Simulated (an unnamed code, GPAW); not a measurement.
## Ga2SeS (model structure): second-harmonic generation and kin

Aim: the second-order susceptibility of Ga2SeS (model structure), which has no centre of inversion. The structure is a model built here, which may or may not match a known phase. The cell is first relaxed with the unnamed code.

Program: GPAW 26.7.0. Level of theory: DFT, LDA, plane-wave PAW (GPAW data sets), scalar-relativistic, independent-particle second-harmonic generation. Results are calculated unless marked as measured.

**1. The structure**

The cell holds 4 atoms: 1 Se, 2 Ga and 1 S. Its edges and angles: a = 3.711 Å, b = 3.711 Å, c = 33.206 Å, α = 90.0°, β = 90.0°, γ = 60.0°. The S of the upper face replaced by Se in a single layer of GaS. Vacuum lies along c. The height across the vacuum is the one that the program set for its solve, not the one typed.

**2. Relaxation**

Spectra hang on bond lengths, so the cell is first brought to its minimum.

This step: DFT, LDA, plane-wave PAW, default files, scalar-relativistic, relaxation (unnamed code).

File input.yaml:

```yaml
crystal:
  lattice:
    - [3.7108056384, -5.8e-09, 0.0]
    - [1.8554028242, 3.2136519485, 0.0]
    - [0.0, 0.0, 20.56739631]
  atoms:
    - { symbol: Se, position: [0.0, 0.0, 0.61433657] }
    - { symbol: Ga, position: [0.6666666667, 0.6666666667, 0.56098839] }
    - { symbol: Ga, position: [0.6666666667, 0.6666666667, 0.43901161] }
    - { symbol: S, position: [0.3333333333, 0.3333333333, 0.38566343] }
  periodic: [true, true, false]
kpoints:
  mp_grid: { grid: [7, 7, 1] }
scf:
  occupations: { method: fermi_dirac, width: 0.05 }
hamiltonian:
  xc: lda
output:
  forces: true
  stress: true
relax:
  f_tol: 0.02
  max_steps: 50
  cell: {}
```

Command:

```bash
$ dft run input.yaml --threads 1 --pin off --max-ram 4096MiB --backend cpu --events-out ev --progress --plain --runs-dir out
```

Numbers of over 12 decimals in the logs are rounded to 6 here.

The program printed:

```text
[...]
cell:  # Å, volume = 378.8512 Å³
    - [3.629593, -5.660106195895766e-9, 0]
    - [1.814797, 3.143320, 0]
    - [0, 0, 33.206422]
  atoms:
    - { symbol: Se, position: [-2.7749803282085064e-17, 2.35604993060179e-18, 0.380621] }
    - { symbol: Ga, position: [0.666667, 0.666667, 0.344579] }
    - { symbol: Ga, position: [0.666667, 0.666667, 0.272320] }
    - { symbol: S, position: [0.333333, 0.333333, 0.241241] }
[key lines of the parts left out:]
SCF converged after 8 iterations
Free energy (F): -13668.970683 eV
Fermi energy:    -5.033491 eV
P = ½ c Tr σ = 0.0121 N/m
```

It took 33 s on 1 thread of Arm Neoverse V2, shared host; peak memory 0.46 GiB.

With the open boundary the program solves in a cell lengthened to 33.2 Å along the normal; volumes below are of that cell.

Relaxation path:

```
step  energy less that of the first step (eV)  largest force component (eV/Å)  volume (Å³)
   1                                   0.0000                          1.1264       395.99
   2                                  -0.1239                          0.1677       385.16
   3                                  -0.1303                          0.0773       380.71
   4                                  -0.1310                          0.0039       378.85
  5*                                  -0.1303                          0.0041       378.85
```

Relaxation steps marked * repeat the geometry before them on a plane-wave basis chosen anew for their cell, so energy and pressure can jump there.

The run keeps the 6 symmetry operations that it works with, so distortions that break them were not tested.

```
cell as run  before  after  change
      a (Å)   3.711  3.630  -2.2 %
      b (Å)   3.711  3.630  -2.2 %
```

The atoms that moved most (Å, along periodic axes as changes of fractional coordinates times the final cell, across vacuum about the mean position):

```
atom     dx     dy      dz  length
 Ga2  0.000  0.000  -0.096   0.096
  S4  0.000  0.000   0.079   0.079
 Ga3  0.000  0.000   0.013   0.013
```

The relaxed structure:

```cif
data_structure
_symmetry_space_group_name_H-M 'P 1'
_symmetry_Int_Tables_number 1
_cell_length_a 3.6296
_cell_length_b 3.6296
_cell_length_c 33.2064
_cell_angle_alpha 90.000
_cell_angle_beta 90.000
_cell_angle_gamma 60.000
_cell_volume 378.85
loop_
_atom_site_label
_atom_site_type_symbol
_atom_site_fract_x
_atom_site_fract_y
_atom_site_fract_z
_atom_site_occupancy
Se1 Se 0.00000 0.00000 0.38062 1
Ga2 Ga 0.66667 0.66667 0.34458 1
Ga3 Ga 0.66667 0.66667 0.27232 1
S4 S 0.33333 0.33333 0.24124 1
```

The relaxation ends with a largest force component of 0.0041 eV/Å.

**3. Ground state**

The self-consistent density comes first; it also tells whether there is a gap, which decides the occupations and the need for a Drude term.

This step: DFT, LDA, plane-wave PAW (GPAW data sets), scalar-relativistic, ground state (GPAW 26.7.0).

The cell differs from the one that the last finished run ended in (c 33.206 → 20.567 Å).

File gs.py:

```python
from ase import Atoms
from ase.dft.bandgap import bandgap
from gpaw import GPAW, PW, FermiDirac

atoms = Atoms(['Se', 'Ga', 'Ga', 'S'],
              cell=[[3.629593236629, -0.000000005679, 0.000000000000],
                    [1.814796623233, 3.143319945485, 0.000000000000],
                    [0.000000000000, 0.000000000000, 20.567396310000]],
              scaled_positions=[[1.000000000000, 0.000000000000, 0.612514997000],
                                [0.666666666667, 0.666666666667, 0.554324836600],
                                [0.666666666667, 0.666666666667, 0.437661226400],
                                [0.333333333333, 0.333333333333, 0.387485003000]],
              pbc=[True, True, False])
atoms.calc = GPAW(mode=PW(400), xc='LDA', kpts={'size': (7, 7, 1), 'gamma': True},
                  occupations=FermiDirac(0.05), maxiter=150, txt='gs.txt')
print('energy (eV)', atoms.get_potential_energy())
print('Fermi level (eV)', atoms.calc.get_fermi_level())
print('valence electrons', atoms.calc.get_number_of_electrons())
print('gap (eV)', bandgap(atoms.calc, output=None)[0])
print('direct gap (eV)', bandgap(atoms.calc, direct=True, output=None)[0])
atoms.calc.write('gs.gpw')
```

Command:

```bash
$ OMP_NUM_THREADS=1 python gs.py
```

The program printed:

```text
__  _  _
 | _ |_)|_||  |
 |__||  | ||/\| - 26.7.0

Versions:
  Python: 3.12.14
  ASE:    3.29.0
  Numpy:  2.5.5
  Scipy:  1.18.1
  Libxc:  7.0.0

Input parameters:
  mode=PW(ecut=400.0),
  kpts=MonkhorstPack(size=(7, 7, 1), gamma=True),
  maxiter=150,
  occupations=Occupations(name='fermi-dirac', width=0.05, fixmagmom=False),
  xc=XC(name='LDA')

Diagonalizing LCAO Hamiltonian
Converting LCAO to pw mode

[...]
|         13 |         3.290 |     0.000 |
|         14 |         3.404 |     0.000 |

Gap: 2.241 eV
Transition (v -> c):
  (s=0, k=1, n=8, [0.14, 0.14, 0.00]) -> (s=0, k=0, n=9, [0.00, 0.00, 0.00])
Direct/indirect transitions are different
Direct gap: 2.366 eV
Transition at: (s=0, k=0, n=8, [0.00, 0.00, 0.00])
vacuum-level: 3.824  # V

--- standard output ---
energy (eV) -18.202667
Fermi level (eV) -1.245850
valence electrons 18.0
gap (eV) 2.240791
direct gap (eV) 2.365926
[key lines of the parts left out:]
Converged in 13 steps
Free energy:     -18.202667
dipole moment: (-18.168972, -10.489861, 0.020256)  # |e|*Ang
```

Read-outs, printed or worked out from the files:

| Quantity | Value |
| --- | --- |
| energy | -18.20 eV |
| Fermi energy | -1.246 eV |
| gap on the k-mesh | 2.241 eV |
| direct gap on the mesh | 2.366 eV |
| electrons | 18 |

There is a gap, 2.24 eV on this mesh (points off the mesh can give less).

**4. Momentum matrix elements**

Second-order sums need momentum matrix elements between all pairs of bands on a mesh that isn't folded by the point group.

This step: DFT, LDA, plane-wave PAW (GPAW data sets), scalar-relativistic, bands at fixed density, momentum matrix elements (GPAW 26.7.0).

File nlo.py:

```python
from ase.dft.bandgap import bandgap
from gpaw import GPAW, FermiDirac
from gpaw.nlopt.matrixel import make_nlodata

calc = GPAW('gs.gpw').fixed_density(kpts={'size': (17, 17, 1), 'gamma': True}, nbands=31, convergence={'bands': 25},
                                    occupations=FermiDirac(0.001), symmetry={'point_group': False, 'time_reversal': True}, txt='nlo.txt')
print('gap (eV)', bandgap(calc, output=None)[0])
print('direct gap (eV)', bandgap(calc, direct=True, output=None)[0])
print('top band over the Fermi level (eV)', min(calc.get_eigenvalues(kpt=k)[24] for k in range(len(calc.get_ibz_k_points()))) - calc.get_fermi_level())
calc.write('nlo.gpw', mode='all')
make_nlodata('nlo.gpw', ni=0, nf=25).write('mml.npz')
```

Command:

```bash
$ OMP_NUM_THREADS=1 python nlo.py
```

The program printed:

```text
Diagonalizing LCAO Hamiltonian
Converting LCAO to pw mode
convergence criteria:
- Maximum integral of absolute [eigenst]ate change: 4e-08 eV^2 / valence electron
maximum number of iterations: 150

SCF iterations
|iter     |      energy | eigst |  dens |
|iter:   1||             | +2.23 |       |
|iter:   2||             | +1.17 |       |
|iter:   3||             | +0.27 |       |
[...]
|iter:   9||             | -6.05 |       |
|iter:  10||             | -6.86 |       |
|iter:  11||             | -7.46c|       |
SCF steps: 11
  __  _  _
 | _ |_)|_||  |
[...]
Versions:
  Python: 3.12.14
  ASE:    3.29.0
  Numpy:  2.5.5
  Scipy:  1.18.1
  Libxc:  7.0.0

Input parameters:
  mode=PW(ecut=400.0),
  convergence={'bands': 25},
  gpts=array([18, 18, 96]),
  kpts=MonkhorstPack(size=(17, 17, 1), gamma=True),
  maxiter=150,
  nbands=31,
  occupations=Occupations(name='fermi-dirac', width=0.001, fixmagmom=False),
  parallel={},
  symmetry=Symmetry(point_group=False),
  xc=XC(name='LDA')

--- standard output ---
gap (eV) 2.233641
direct gap (eV) 2.365926
top band over the Fermi level (eV) 9.286017
Calculating momentum matrix elements for spin channel 0.
```

**5. Second-harmonic generation**

The second-order response, which needs sums over three bands.

This step: DFT, LDA, plane-wave PAW (GPAW data sets), scalar-relativistic, independent-particle second-harmonic generation (GPAW 26.7.0).

File shg.py:

```python
import numpy as np
from gpaw.mpi import world
from gpaw.nlopt.basic import NLOData
from gpaw.nlopt.shg import get_shg

nlodata = NLOData.load('mml.npz', comm=world)
w = np.linspace(0.05, 6, 121)
for pol in ['xxy', 'xxz', 'zxx', 'zzz']:
    x = get_shg(nlodata, freqs=w, eta=0.1, pol=pol, eshift=0, gauge='lg', out_name=f'shg_{pol}.npy')
    np.savetxt(f'shg_{pol}.txt', np.c_[w, x[1].real * 1e12, x[1].imag * 1e12], fmt='%.5g', header='eV, Re and Im chi(2) in pm/V')
```

Command:

```bash
$ OMP_NUM_THREADS=1 python shg.py
```

The program printed:

```text

--- standard output ---
Calculating SHG spectrum (in 1 cores).
Calculation in the lg gauge for element xxy.

Calculating SHG spectrum (in 1 cores).
Calculation in the lg gauge for element xxz.

Calculating SHG spectrum (in 1 cores).
Calculation in the lg gauge for element zxx.

Calculating SHG spectrum (in 1 cores).
Calculation in the lg gauge for element zzz.
```

This step gave:

* largest chi(2) component at low energy: 10.14 nm pm/V
* largest chi(2) at a resonance: 249.3 nm pm/V

Table of |χ(2)(−2ω;ω,ω)| by pump photon energy; values in nm pm/V:

```
pump photon energy (eV)   xxy   xxz   zxx   zzz
                   0.25  8.06  4.97  9.50  10.6
                   0.50  9.46  6.32  10.6  12.3
                   0.75  12.7  9.72  13.2  16.0
                   1.00  21.7  20.0  20.9  25.3
                   1.25  35.0  40.1  52.9  47.5
                   1.50  37.0  50.1  38.5  78.0
                   1.75  28.6  55.9  55.5  96.6
                   2.00  74.4  26.6   118   119
                   2.25  96.6  77.8  49.0   142
                   2.50  99.8  73.8  84.8  34.8
                   2.75   117  44.1  75.2  21.7
                   3.00  43.2  32.4  13.8   128
                   3.25  41.6  24.8  56.3  44.6
                   3.50  54.0  52.6  66.2  86.6
                   3.75  56.2  82.9  84.4   125
                   4.00  37.4  27.6   138   233
                   4.25  36.0  48.9   107   168
                   4.50  52.5  39.5   108   112
                   4.75  57.0  47.1   133  54.7
                   5.00  37.4  20.9   195  26.6
                   5.25  41.7  17.6   194  19.6
                   5.50  25.4  17.1  83.7  21.0
                   5.75  23.0  12.4  43.2  37.1
                   6.00  24.1  4.70  28.3  20.6
```

**6. Shift current**

The shift current is the intrinsic part of the bulk photovoltaic effect.

This step: DFT, LDA, plane-wave PAW (GPAW data sets), scalar-relativistic, independent-particle shift current (GPAW 26.7.0).

File shift.py:

```python
import numpy as np
from gpaw.mpi import world
from gpaw.nlopt.basic import NLOData
from gpaw.nlopt.shift import get_shift

nlodata = NLOData.load('mml.npz', comm=world)
w = np.linspace(0.0, 8, 121)
for pol in ['xxy', 'xxz', 'zxx', 'zzz']:
    x = get_shift(nlodata, freqs=w, eta=0.05, pol=pol, eshift=0, Etol=0.01, out_name=f'shift_{pol}.npy')
    np.savetxt(f'shift_{pol}.txt', np.c_[w, x[1].real * 1e6], fmt='%.5g', header='eV, sigma in uA/V^2')
```

Command:

```bash
$ OMP_NUM_THREADS=1 python shift.py
```

The program printed:

```text

--- standard output ---
Calculating shift current (in 1 cores).
Calculation for element xxy.

Calculating shift current (in 1 cores).
Calculation for element xxz.

Calculating shift current (in 1 cores).
Calculation for element zxx.

Calculating shift current (in 1 cores).
Calculation for element zzz.
```

Numbers from this step:

| Property | Result |
| --- | --- |
| largest shift conductivity in size | 66.20 nm uA/V² |

Shift-current conductivity against photon energy; values in nm uA/V²:

```
photon energy (eV)       xxy     xxz      zxx       zzz
               0.0         0       0        0         0
               0.5  -0.00361  0.0379  -0.0177  -0.00719
               1.0  -0.00944   0.101  -0.0413   -0.0172
               1.5   -0.0237   0.277  -0.0853   -0.0369
               2.0   -0.0898    1.50   -0.237    -0.100
               2.5    -0.870    11.7    -1.75     -2.21
               3.0     -4.90  0.0519    -6.44     -5.93
               3.5    -0.604    13.1    -3.97     -4.15
               4.0     -6.14    6.66    -20.6     -6.14
               4.5     -1.76  -0.524    -20.3     0.875
               5.0      19.4   -26.4   -0.390     -3.16
               5.5      15.0   -17.1    -1.26     0.586
               6.0     -1.02   -3.23     9.96      4.37
               6.5      7.40   -10.3     6.30      2.36
               7.0      2.59    4.54     3.74     -5.05
               7.5     -2.44    17.9     5.76      10.7
               8.0      5.25   0.513     2.46      7.89
```

**7. Scissors in SHG of 1 eV**

A scissors shift moves all empty bands up rigidly, as a cheap stand-in for the quasiparticle correction.

This step: DFT, LDA, plane-wave PAW (GPAW data sets), scalar-relativistic, independent-particle second-harmonic generation (GPAW 26.7.0).

File shg.py:

```python
import numpy as np
from gpaw.mpi import world
from gpaw.nlopt.basic import NLOData
from gpaw.nlopt.shg import get_shg

nlodata = NLOData.load('mml.npz', comm=world)
w = np.linspace(0.05, 6, 121)
for pol in ['xxy', 'xxz']:
    x = get_shg(nlodata, freqs=w, eta=0.05, pol=pol, eshift=1, gauge='lg', out_name=f'shg_{pol}.npy')
    np.savetxt(f'shg_{pol}.txt', np.c_[w, x[1].real * 1e12, x[1].imag * 1e12], fmt='%.5g', header='eV, Re and Im chi(2) in pm/V')
```

Command:

```bash
$ OMP_NUM_THREADS=1 python shg.py
```

The program printed:

```text

--- standard output ---
Calculating SHG spectrum (in 1 cores).
Calculation in the lg gauge for element xxy.

Calculating SHG spectrum (in 1 cores).
Calculation in the lg gauge for element xxz.
```

Read-outs, printed or worked out from the files:

- largest chi(2) component at low energy: 3.710 nm pm/V
- largest chi(2) at a resonance: 195.2 nm pm/V

Table of |χ(2)(−2ω;ω,ω)| by pump photon energy; values in nm pm/V:

```
pump photon energy (eV)   xxy   xxz
                    0.2  3.78  1.84
                    0.4  4.00  2.03
                    0.6  4.41  2.39
                    0.8  5.09  3.00
                    1.0  6.20  4.03
                    1.2  8.15  5.92
                    1.4  12.1  10.1
                    1.6  24.7  24.9
                    1.8  32.9  36.3
                    2.0  29.4  36.8
                    2.2  29.6  48.7
                    2.4  59.6  53.7
                    2.6  52.5  63.4
                    2.8   122   126
                    3.0  73.8  77.4
                    3.2  73.3  60.9
                    3.4  77.5  35.5
                    3.6  45.6  29.2
                    3.8  31.5  22.0
                    4.0   122  20.8
                    4.2   117  32.7
                    4.4  62.1  61.2
                    4.6  12.5  46.7
                    4.8  22.2  18.3
                    5.0  55.2  22.8
                    5.2  76.1  3.89
                    5.4  15.5  14.4
                    5.6  40.7  23.6
                    5.8  55.4  7.97
                    6.0  28.5  13.8
```

The low-energy χ(2) xxy goes from 7.68 to 3.71 nm pm/V.

**8. Results**

```
largest chi(2) component at low energy (second-harmonic generation, zzz) : 10.1 nm pm/V
largest shift conductivity in size (shift current)                       : 66.2 nm uA/V²
largest chi(2) component at low energy (scissors in SHG of 1 eV, xxy)    : 3.71 nm pm/V
```

In words: χ(2) at low energy, read on the largest component that both runs hold, moves in “scissors in SHG of 1 eV” (-52 %). The largest component at low energy is 10.1 nm pm/V; the highest resonance of the components run reaches 249 nm pm/V on the program's fine grid, a height that hangs on mesh and broadening. Heights and fine structure depend on the k-mesh and the broadening typed. These are independent-particle sums without local fields or excitons; the scissors shift is typed, and χ(2) falls as the gap grows. The scripts print values over the cell's volume; the tables give them times the cell height, 2.06 nm. Far below the gap xxz and zxx should agree (Kleinman symmetry); they don't here, so these values are doubtful. Besides steps told in other documents, this task had 1 step that the program refused or didn't finish; those not told in a step above aren't shown.

[Machine, clock and banner lines and Python warnings are left out of the logs.]

[Logs are printed without paths, hosts, clocks, repeated set-up lines and the standing remarks that a program may print on its own settings, such as how far it seeks lower states.]

[Hosts, paths, dates, database ids (printed as entryN), source tags and the programs' standing remarks are cut or masked in the printed files.]
